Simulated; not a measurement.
# Angle-resolved view of the (100) face of fcc Al (6-atom slab)

Wanted: the bands by layer, the work function or ionisation potential, and valence spectra of the (100) face of fcc Al (6-atom slab).

What experiments report for this system:
- Work function, clean Al(100): 4.41 eV (quoted literature experimental value). Quoted in “Microstructure, Corrosion and Mechanical Properties of TiC Particles/Al-5Mg Composite Fillers for Tungsten Arc Welding of 5083 Aluminum Alloy”, 2019, pmc:6766326.
- Band energy, surface-state band bottom at Gamma-bar, energy below Fermi level: 2.76 eV (angle-resolved UPS (He I); sputtered and annealed clean single-crystal surface; Band bottom from a parabolic fit to the photoemission dispersion; Table II credits the experimental values to ref. 10). Quoted in “Theoretical analysis of the electronic structure of the stable and metastable c(2x2) phases of Na on Al(001): Comparison with angle-resolved ultra-violet photoemission spectra”, 1998, arxiv:cond-mat/9808012.

Program: an electronic-structure code. Level of theory: DFT, PBEsol, plane-wave PAW, scalar-relativistic; PAW set soft_1. Results are calculated unless marked as measured.

**1. Starting point**

The cell holds 6 atoms: 6 Al. Cell: a = 2.864 Å, b = 4.050 Å, c = 26.124 Å, α = 90.0°, β = 90.0°, γ = 135.0°. It derives from Al. How the cell was made: stoichiometric; both faces alike. Regions: L1, 1 atom (1 Al); L2, 1 atom (1 Al); L3, 1 atom (1 Al); mid, 1 atom (1 Al); rest, 2 atoms (2 Al). Vacuum lies along c.

**2. Relaxing the atoms**

The cut or typed positions aren't at rest, and spectra shift with geometry, so the relaxation comes first. 2 atoms are held to stand for the bulk.

Contents of input.yaml:

```yaml
crystal:
  lattice:
    - [2.8635066922, 0.0, 0.0]
    - [-2.8635066922, 2.8635066922, 0.0]
    - [0.0, 0.0, 26.124025]
  atoms:
    - { symbol: Al, position: [1.0, 1.0, 0.693768476] }
    - { symbol: Al, position: [1.0, 0.5, 0.616261085] }
    - { symbol: Al, position: [1.0, 1.0, 0.538753695] }
    - { symbol: Al, position: [1.0, 0.5, 0.461246305] }
    - { symbol: Al, position: [1.0, 1.0, 0.383738915] }
    - { symbol: Al, position: [1.0, 0.5, 0.306231524] }
kpoints:
  mp_grid: { grid: [14, 14, 1] }
scf:
  occupations: { method: fermi_dirac, width: 0.05 }
  n_extra_bands: 8
hamiltonian:
  xc: pbesol
  pseudopotentials: { kind: paw, paw: { folder: soft_1 }, xc_functional: pbe }
output:
  forces: true
  write_potential: true
  volumetric_format: []
relax:
  f_tol: 0.03
  max_steps: 45
  constraints: [{ sites: [2, 3] }]
```

On the command line:

```
> dft run input.yaml --threads 8 --pin off --max-ram 22528MiB --backend cpu --events-out ev --progress --plain --runs-dir out
```

Numbers of over 12 decimals in the logs are rounded to 6 here.

Output:

```text
scf.n_extra_bands = 8 over 9 filled bands (N_el = 18.0): the run solves 17 bands
Engine: dft, aarch64-unknown-linux-gnu
Pseudopotentials: kind: paw
Pseudopotential: Al, paw, valence charge 3, recommended cutoff 420 eV (normal), soft_1/Al.paw
Functional definition: PBEsol
  exchange = pbesol_x
  correlation = pbesol_c
Crystal: 6 atoms, lattice volume = 214.208 Å³
Basis set: ecut = 420 eV, 4187 PW (Γ), exchange–correlation on 40×60×360 points (8 copies of the dense FFT grid, shifted against one another)
Bands: 17, of which v1, the nominal top of the filled ones, is band 9 counted from 1 (8 counted from 0)
Symmetry: 16 space group operations
Space group: P4/nmm (ITA 129), of the structure as read, at distance tolerance 6.0e-5 Å
k-points: 36 of 196
Non-local potential: Al, projectors of the file, l = 0: 2, l = 1: 2, l = 2: 1
PAW form: soft (Blöchl's): semilocal exchange-correlation on the pseudo side does not see the compensation charge
PAW frozen core: Al, regenerated for the run's functional, and the local potential with it (the file was generated under x = pbe(κ = 0.804, μ = 0.219515), c = pbe(β = 0.066725))
PAW one-centre angular grid: Al, 110 points (default); XC on 64 Gauss nodes
Initial density: superposition of atomic densities (neutral atoms: chi_scale 0, normalization atom)
Initial wavefunctions: pseudopotential atomic-orbital guess
Functional: x = pbesol(κ = 0.804, μ = 0.123457), c = pbesol(β = 0.046)
SCF iter   1: F=—  HF=-3147.023520 eV  |F-HF|=—  |Δ(HF+E_count)|=         —  Δρ=1.85e-2  dr2=8.29e0  ethr=3.10e-3  ⟨swp⟩=9.2  Hψ=4763  notcnv=0  defer=10
preconditioner: auto → LDOS  [metal: Δε(μ)=0.015 eV  Ē_g=7.281 eV  σ=0.050 eV  W_gap=0.08  n_scr=14 (ndim 8)  ℏωp=10.8 eV  f_vac=0.414  D(μ)=2.51/eV (n_scr^D=12)  β→1.0]
SCF iter   2: F=—  HF=-3146.191853 eV  |F-HF|=—  |Δ(HF+E_count)|=   8.32e-1  Δρ=7.09e-3  dr2=3.57e-1  ethr=3.10e-3  ⟨swp⟩=3.7  Hψ=1486  notcnv=0  defer=58
SCF iter   3: F=—  HF=-3146.154292 eV  |F-HF|=—  |Δ(HF+E_count)|=   3.76e-2  Δρ=1.67e-3  dr2=3.70e-2  ethr=1.99e-3  ⟨swp⟩=2.4  Hψ=1004  notcnv=0  defer=58
SCF iter   4: F=—  HF=-3146.149384 eV  |F-HF|=—  |Δ(HF+E_count)|=   4.91e-3  Δρ=2.74e-4  dr2=5.14e-4  ethr=2.05e-4  ⟨swp⟩=2.9  Hψ=1135  notcnv=0  defer=55
SCF iter   5: F=—  HF=-3146.149338 eV  |F-HF|=—  |Δ(HF+E_count)|=   4.52e-5  Δρ=6.69e-5  dr2=2.04e-5  ethr=1.25e-7  ⟨swp⟩=11.4  Hψ=5127  notcnv=0
SCF iter   6: F=-3146.149340 eV  HF=-3146.149341 eV  |F-HF|=8.58e-7  |Δ(HF+E_count)|=   2.36e-6  Δρ=1.52e-5  dr2=1.87e-6  ethr=1.13e-7  ⟨swp⟩=9.8  Hψ=4394  notcnv=0
SCF 1 converged in 6 iterations: F = -3146.149340 eV  dr2 = 1.87e-6
  greatest PAW one-centre occupation: 0.480 electrons in one spin orbital (limit 2), on the Al atom at site 5 (counted from 0), in its partial waves of l = 0
relax step   1: F+E_penalty+E_count = -3146.14933984 eV  Δ(F+E_penalty+E_count) = +0.000e0 eV  max|allowed force component| = 7.082e-2 eV/Å  Δτ_max = 0.0000 Å  (6 SCF iters, dr2 threshold 2.25e-5 eV, accepted)
Initial density: handed on by an earlier stage of this run
Initial wavefunctions: those handed on with the density
iter 1 solved again at ethr=2.03e-4 eV; its pass at ethr=3.10e-3 eV (dr2=3.65e-2 eV) is discarded
SCF iter   1: F=—  HF=-3146.154227 eV  |F-HF|=—  |Δ(HF+E_count)|=         —  Δρ=9.68e-4  dr2=3.74e-2  ethr=2.03e-4  ⟨swp⟩=1.8  Hψ=2644  notcnv=0  defer=54
preconditioner: auto → LDOS  [metal: Δε(μ)=0.026 eV  Ē_g=7.087 eV  σ=0.050 eV  W_gap=0.13  n_scr=14 (ndim 8)  ℏωp=10.8 eV  f_vac=0.432  D(μ)=3.46/eV (n_scr^D=14)  β→1.0]
SCF iter   2: F=—  HF=-3146.151922 eV  |F-HF|=—  |Δ(HF+E_count)|=   2.30e-3  Δρ=3.23e-4  dr2=1.50e-3  ethr=2.03e-4  ⟨swp⟩=1.5  Hψ=632  notcnv=0  defer=54
SCF iter   3: F=—  HF=-3146.151684 eV  |F-HF|=—  |Δ(HF+E_count)|=   2.38e-4  Δρ=1.35e-4  dr2=1.69e-4  ethr=8.32e-6  ⟨swp⟩=2.2  Hψ=885  notcnv=0  defer=54
SCF iter   4: F=—  HF=-3146.151671 eV  |F-HF|=—  |Δ(HF+E_count)|=   1.36e-5  Δρ=1.46e-5  dr2=1.07e-6  ethr=9.38e-7  ⟨swp⟩=1.5  Hψ=650  notcnv=0  defer=54
SCF iter   5: F=—  HF=-3146.151668 eV  |F-HF|=—  |Δ(HF+E_count)|=   2.29e-6  Δρ=7.82e-6  dr2=6.85e-7  ethr=5.56e-10  ⟨swp⟩=11.6  Hψ=4116  notcnv=0
SCF iter   6: F=—  HF=-3146.151668 eV  |F-HF|=—  |Δ(HF+E_count)|=   1.29e-7  Δρ=2.63e-6  dr2=1.37e-7  ethr=3.81e-9  ⟨swp⟩=1.6  Hψ=653  notcnv=0  defer=54
SCF iter   7: F=-3146.151668 eV  HF=-3146.151668 eV  |F-HF|=5.37e-9  |Δ(HF+E_count)|=   2.21e-8  Δρ=5.33e-7  dr2=2.57e-9  ethr=5.56e-10  ⟨swp⟩=9.5  Hψ=3372  notcnv=0
SCF 2 converged in 7 iterations: F = -3146.151668 eV  dr2 = 2.57e-9
  greatest PAW one-centre occupation: 0.481 electrons in one spin orbital (limit 2), on the Al atom at site 5 (counted from 0), in its partial waves of l = 0
relax step   2: F+E_penalty+E_count = -3146.15166815 eV  Δ(F+E_penalty+E_count) = -2.328e-3 eV  max|allowed force component| = 1.451e-2 eV/Å  Δτ_max = 0.0337 Å  (7 SCF iters, accepted)
NSCF: frozen V_eff on 36 k-points
the search or the solves at the SCF's close seem to have found levels that the self-consistency loop had missed (the run counts 1). By its estimate they hold under 1e-12 electrons; where the run keeps them, the occupations were computed again with them
SCF converged after 7 iterations
Free energy (F): -3146.151668 eV
Harris-Foulkes:  -3146.151668 eV  (|F-HF|=5.37e-9)
Internal energy: -3146.124255 eV  (E = F + TS)
E sigma→0 (E₀):  -3146.137962 eV
Entropy (-TS):   -0.027413 eV (-4.569 meV/atom)
Fermi energy:    1.359269 eV
--- Per-component energies (eV) ---
  E_band       = -50.573909
  E_kinetic    = 130.419890
  E_local      = -4444.206787  (includes V_loc(G=0)·N_el)
  E_nonlocal   = 60.889949
  E_hartree    = 2197.501349
  E_xc         = -221.409386
  E_vxc        = -172.092774  (∫ρ·V_xc dr)
  E_paw        = -2740.114088  (= ΣΔE_a)
  E_vpaw       = -20.588992  (= ΣTr[D̂ρ^β])
  E_aug_tail   = -0.000016  (compensation charges beyond the density's cutoff)
  E_ewald      = 1870.679999
  E_core_change = 0.114834  (= ΣΔE_core)
  E_smearing   = -0.027413  (= −TS)
  E_closure    = 0.000000  (closes the sum)
  Σ components = -3146.151668   (vs F -3146.151668, Δ=0.00e0)
--- Forces (eV/Å), atoms counted from 1 ---
  atom   1  Al    -0.00000000     0.00000000    -0.01165782
  atom   2  Al    -0.00000000     0.00000000     0.01450647
  atom   3  Al     0.00000000     0.00000000    -0.11121867
  atom   4  Al    -0.00000000     0.00000000     0.11121867
  atom   5  Al     0.00000000     0.00000000    -0.01450647
  atom   6  Al     0.00000000     0.00000000     0.01165782
  max |Σ_I F_I| component: 1.73e-18 eV/Å
--- Band table (eV; the first three rows and the last of 36) ---
  k-point 0: bands = [... 5 lower, -2.2971, -0.7629, 2.0656, 4.0792, 5.3321, 5.6797, 6.7689, 6.9530, ... 4 higher]
  k-point 1: bands = [... 5 lower, -2.2082, -0.6779, 2.1492, 4.1608, 5.0665, 5.4260, 5.6455, 5.7986, ... 4 higher]
  k-point 2: bands = [... 5 lower, -1.9424, -0.4233, 2.3634, 3.1484, 3.6572, 4.4735, 4.7600, 5.7011, ... 4 higher]
  k-point 35: bands = [... 5 lower, -0.0658, 0.3020, 0.3020, 0.5652, 0.5652, 1.6246, 1.6246, 1.7547, ... 4 higher]
--- Relaxed structure (2 steps of the walk, 2 accepted, 0 SCFs on fresh bases) ---
  F+E_penalty+E_count = -3146.15166815 eV   max|allowed force component| = 1.451e-2 eV/Å
  atoms:
    - { symbol: Al, position: [1.000000, 1.000000, 0.692517] }
    - { symbol: Al, position: [1.000000, 0.500000, 0.614970] }
    - { symbol: Al, position: [1.000000, 1.000000, 0.538753695] }
    - { symbol: Al, position: [1.000000, 0.500000, 0.461246305] }
    - { symbol: Al, position: [1.000000, 1.000000, 0.385030] }
    - { symbol: Al, position: [1.000000, 0.500000, 0.307483] }
```

The job ended after 2.5 s (8 threads of Arm Neoverse V2, shared host; peak memory 0.64 GiB; 18 s of CPU time).

Step by step:

```csv
step,energy less that of the first step (eV),largest force component (eV/Å)
1,0.0000,0.0708
2,-0.0023,0.0145
```

The run keeps the 16 symmetry operations that it works with, so distortions that break them were not tested.

The atoms that moved most (Å):

```csv
atom,dx,dy,dz,length
Al2,0.000,0.000,-0.034,0.034
Al5,0.000,0.000,0.034,0.034
Al6,0.000,0.000,0.033,0.033
Al1,0.000,0.000,-0.033,0.033
```

Final coordinates:

```cif
data_structure
_symmetry_space_group_name_H-M 'P 1'
_symmetry_Int_Tables_number 1
_cell_length_a 2.8635
_cell_length_b 4.0496
_cell_length_c 26.1240
_cell_angle_alpha 90.000
_cell_angle_beta 90.000
_cell_angle_gamma 135.000
_cell_volume 214.21
loop_
_atom_site_label
_atom_site_type_symbol
_atom_site_fract_x
_atom_site_fract_y
_atom_site_fract_z
_atom_site_occupancy
Al1 Al 0.00000 0.00000 0.69252 1
Al2 Al 0.00000 0.50000 0.61497 1
Al3 Al 0.00000 0.00000 0.53875 1
Al4 Al 0.00000 0.50000 0.46125 1
Al5 Al 0.00000 0.00000 0.38503 1
Al6 Al 0.00000 0.50000 0.30748 1
```

Numbers from this step:

```
free energy               : -3146.1517 eV
energy at zero smearing   : -3146.1380 eV
smearing term TS          : 0.02741 eV
Fermi energy              : 1.359 eV
symmetry operations       : 16
work function, upper face : 4.319 eV
work function, lower face : 4.319 eV
```

The relaxation ends 0.4 meV an atom lower, with a largest force component of 0.015 eV/Å on the free atoms.

**3. Bands by layer**

The main run: bands along the zone's path, each state's share in the top and middle regions, the DOS and the planar potential.

Contents of input.yaml:

```yaml
crystal:
  lattice:
    - [2.8635066922, 0.0, 0.0]
    - [-2.8635066922, 2.8635066922, 0.0]
    - [0.0, 0.0, 26.124025]
  atoms:
    - { symbol: Al, position: [1.0, 1.0, 0.692516923] }
    - { symbol: Al, position: [1.0, 0.5, 0.6149703904] }
    - { symbol: Al, position: [1.0, 1.0, 0.538753695] }
    - { symbol: Al, position: [1.0, 0.5, 0.461246305] }
    - { symbol: Al, position: [1.0, 1.0, 0.3850296096] }
    - { symbol: Al, position: [1.0, 0.5, 0.307483077] }
kpoints:
  mp_grid: { grid: [18, 18, 1] }
scf:
  occupations: { method: fermi_dirac, width: 0.05 }
  n_extra_bands: 8
hamiltonian:
  xc: pbesol
  pseudopotentials: { kind: paw, paw: { folder: soft_1 }, xc_functional: pbe }
output:
  forces: true
  write_potential: true
  volumetric_format: []
  dos:
    projected: true
    de: 0.05
    e_range: [-30, 12]
    method: { smearing: { sigma: 0.15, scheme: gaussian } }
  eigenstates:
    kpoints:
      - [0.5, 0.0, 0.0]
      - [0.45833333, 0.0, 0.0]
      - [0.41666667, 0.0, 0.0]
      - [0.375, 0.0, 0.0]
      - [0.33333333, 0.0, 0.0]
      - [0.29166667, 0.0, 0.0]
      # [... 29 more points ...]
      - [0.05555556, 0.05555556, 0.0]
      - [0.02777778, 0.02777778, 0.0]
    e_range: [-8.0, 4.0]
    unfold:
      supercell_matrix: [[1, 0, 0], [0, 1, 0], [0, 0, 1]]
      layers:
        axis: 3
        edges: [0.154368, 0.423138, 0.423238, 0.576761, 0.576861, 0.845632]
```

Output:

```text
[...]
Crystal: 6 atoms, lattice volume = 214.208 Å³
Basis set: ecut = 420 eV, 4187 PW (Γ), exchange–correlation on 40×60×360 points (8 copies of the dense FFT grid, shifted against one another)
Bands: 17, of which v1, the nominal top of the filled ones, is band 9 counted from 1 (8 counted from 0)
Symmetry: 16 space group operations
[...]
k-points: 55 of 324
[...]
SCF iter   1: F=—  HF=-3147.061919 eV  |F-HF|=—  |Δ(HF+E_count)|=         —  Δρ=1.87e-2  dr2=8.63e0  ethr=3.10e-3  ⟨swp⟩=9.1  Hψ=7276  notcnv=0  defer=14
[...]
SCF iter   7: F=-3146.173795 eV  HF=-3146.173795 eV  |F-HF|=1.49e-8  |Δ(HF+E_count)|=   5.74e-7  Δρ=3.47e-6  dr2=7.62e-8  ethr=5.56e-10  ⟨swp⟩=20.1  Hψ=9094  notcnv=0
SCF 1 converged in 7 iterations: F = -3146.173795 eV  dr2 = 7.62e-8
[...]
NSCF: frozen V_eff on 37 k-points
WARN: The output density's exchange-correlation potential varies sharply where the density is thin. Do not read a vacuum level from v_tot or v_xc, or from such a field of the output density. On a cell that repeats whose density bears no net charge and no dipole along the vacuum's axis use v_es (v_loc + v_h of the components); under efield.dipole_correction with no amplitude use v_es + v_field, which holds any externa [...]
SCF converged after 7 iterations
Free energy (F): -3146.173795 eV
[...]
Internal energy: -3146.154330 eV  (E = F + TS)
E sigma→0 (E₀):  -3146.164062 eV
Entropy (-TS):   -0.019465 eV (-3.244 meV/atom)
Fermi energy:    1.362504 eV
[...]
--- Forces (eV/Å), atoms counted from 1 ---
  atom   1  Al    -0.00000000     0.00000000    -0.01656256
  atom   2  Al    -0.00000000     0.00000000     0.02223200
  atom   3  Al    -0.00000000     0.00000000    -0.11081035
  atom   4  Al     0.00000000     0.00000000     0.11081035
  atom   5  Al     0.00000000     0.00000000    -0.02223200
  atom   6  Al     0.00000000     0.00000000     0.01656256
  max |Σ_I F_I| component: 0.00e0 eV/Å
--- Band table (eV; the first three rows and the last of 55) ---
  k-point 0: bands = [... 5 lower, -2.3056, -0.7708, 2.0581, 4.0758, 5.3351, 5.6883, 6.7586, 6.9582, ... 4 higher]
  k-point 1: bands = [... 5 lower, -2.2519, -0.7193, 2.1089, 4.1259, 5.3822, 5.4964, 5.7375, 6.0996, ... 4 higher]
  k-point 2: bands = [... 5 lower, -2.0909, -0.5652, 2.2550, 3.9743, 4.2242, 4.6276, 5.5340, 5.6404, ... 4 higher]
  k-point 54: bands = [... 5 lower, -0.0763, 0.2913, 0.2913, 0.5577, 0.5577, 1.6121, 1.6121, 1.7451, ... 4 higher]
```

Elapsed: 2.8 s, on 8 threads; peak memory 0.72 GiB; 21 s of CPU time.

Reading the cycles: dr2 is the Hartree energy of the density residual (eV), the measure of convergence; HF is the Harris–Foulkes estimate of the energy, which meets the free energy F at convergence.

This step gave:

```yaml
free_energy: -3146.1738 eV
energy_at_zero_smearing: -3146.1641 eV
smearing_term_ts: 0.01946 eV
fermi_energy: 1.363 eV
zero_of_energy: Fermi level
share_of_occupied_states_in_no_projected_shell: 0.0145 of the occupied states in the window
dos_at_the_fermi_level: 2.432 states/eV/cell
work_function_upper_face: 4.326 eV
work_function_lower_face: 4.326 eV
```

A(k,E), total over k along the path and E. Zero: Fermi level.

Ten even steps from '0' (0.0 eV⁻¹) to '9' (6.4 eV⁻¹), each cell a mean:
```
332334000020000012340240001100
234232100300002454203031003000
133531132112330122221012321123
953410000212121126111210002221
124340000000101232001110000011
443330000031101111123200000311
843200000053011022301310000420
522312000101340202131210001014
353000212121012133012202121210
422010021002102342321100210121
521101000031111311213110000311
120001100201240000112011002013
110010222002213212332002220022
022000000013013320220100000120
000110000000422200121000000013
010102000010231001140010000102
003111100202215121321011002021
001000222001561101111101220115
001220000000131001100000000002
000001000012332322012110000123
001201000200002121001010002000
000010223112100100002202230121
```
Columns: k along the path (Å⁻¹) from 0 to 6.20 (not evenly spaced); rows upwards: E (eV) from -7.7 to 1.82.

A(k,E), top over k along the path and E. Zero: Fermi level.

Ten even steps from '0' (0.00 eV⁻¹) to '9' (2.21 eV⁻¹), each cell a mean:
```
332324000020001012340240001100
234232100400002464203021003000
133530133112330122221002331123
953400000112122126111210001221
124340000000101332001100000011
442330000031102111123200000311
943200000043011022301310000420
422212000201350202131210002014
353000212121012133012202121310
411020021002102342321100210121
321102000021101311213110000211
120001100202240000112011002023
000010233102213202432002330031
021000000012013320220100000120
000110000000422100121000000013
010102000010231001240010000102
003111100202114121311011002021
001000232001561102121101320116
001210000000122002100000000001
000001000012222331012110000122
000201000200001110001010002000
000010223112100000001202230120
```
Columns: k along the path (Å⁻¹) from 0 to 6.20 (not evenly spaced); rows upwards: E (eV) from -7.7 to 1.82.

A(k,E), middle over k along the path and E. Zero: Fermi level.

Ten even steps from '0' (0.00 eV⁻¹) to '9' (2.01 eV⁻¹), each cell a mean:
```
321333000010000012430230000100
245232100200001343202031002000
133432122112220142111012221122
952510000322011125111210003210
123340000000101222000120000001
444330000021101122123100000211
854200000063001022301210001520
931401000111240202130310001013
244100101111012134012101010100
233010011002202341321000100021
841101000031111322224110000311
120000100101340000111010001013
210000122002223212334001220022
012000000014013331410100000140
000110000000321400232000000013
030101000010231001140010000102
002111100102316121441011001032
002000122001342101111101220113
001120000000241001200000000003
000001000022462113032110000125
002201000200004342000010002000
000010233112300210003202330122
```
Columns: k along the path (Å⁻¹) from 0 to 6.20 (not evenly spaced); rows upwards: E (eV) from -7.7 to 1.82.

(Part 1 of 3 ends here.)

[Logs are printed without paths, hosts, clocks, repeated set-up lines and the standing remarks that a program may print on its own settings, such as how far it seeks lower states.]

[Hosts, paths, dates, database ids (printed as entryN), source tags and the programs' standing remarks are cut or masked in the printed files.]

[Maps of the electrostatic potential energy from the program leave out the sawtooth potential of an applied field or a dipole correction, so their vacuum need not be flat; work functions include it.]
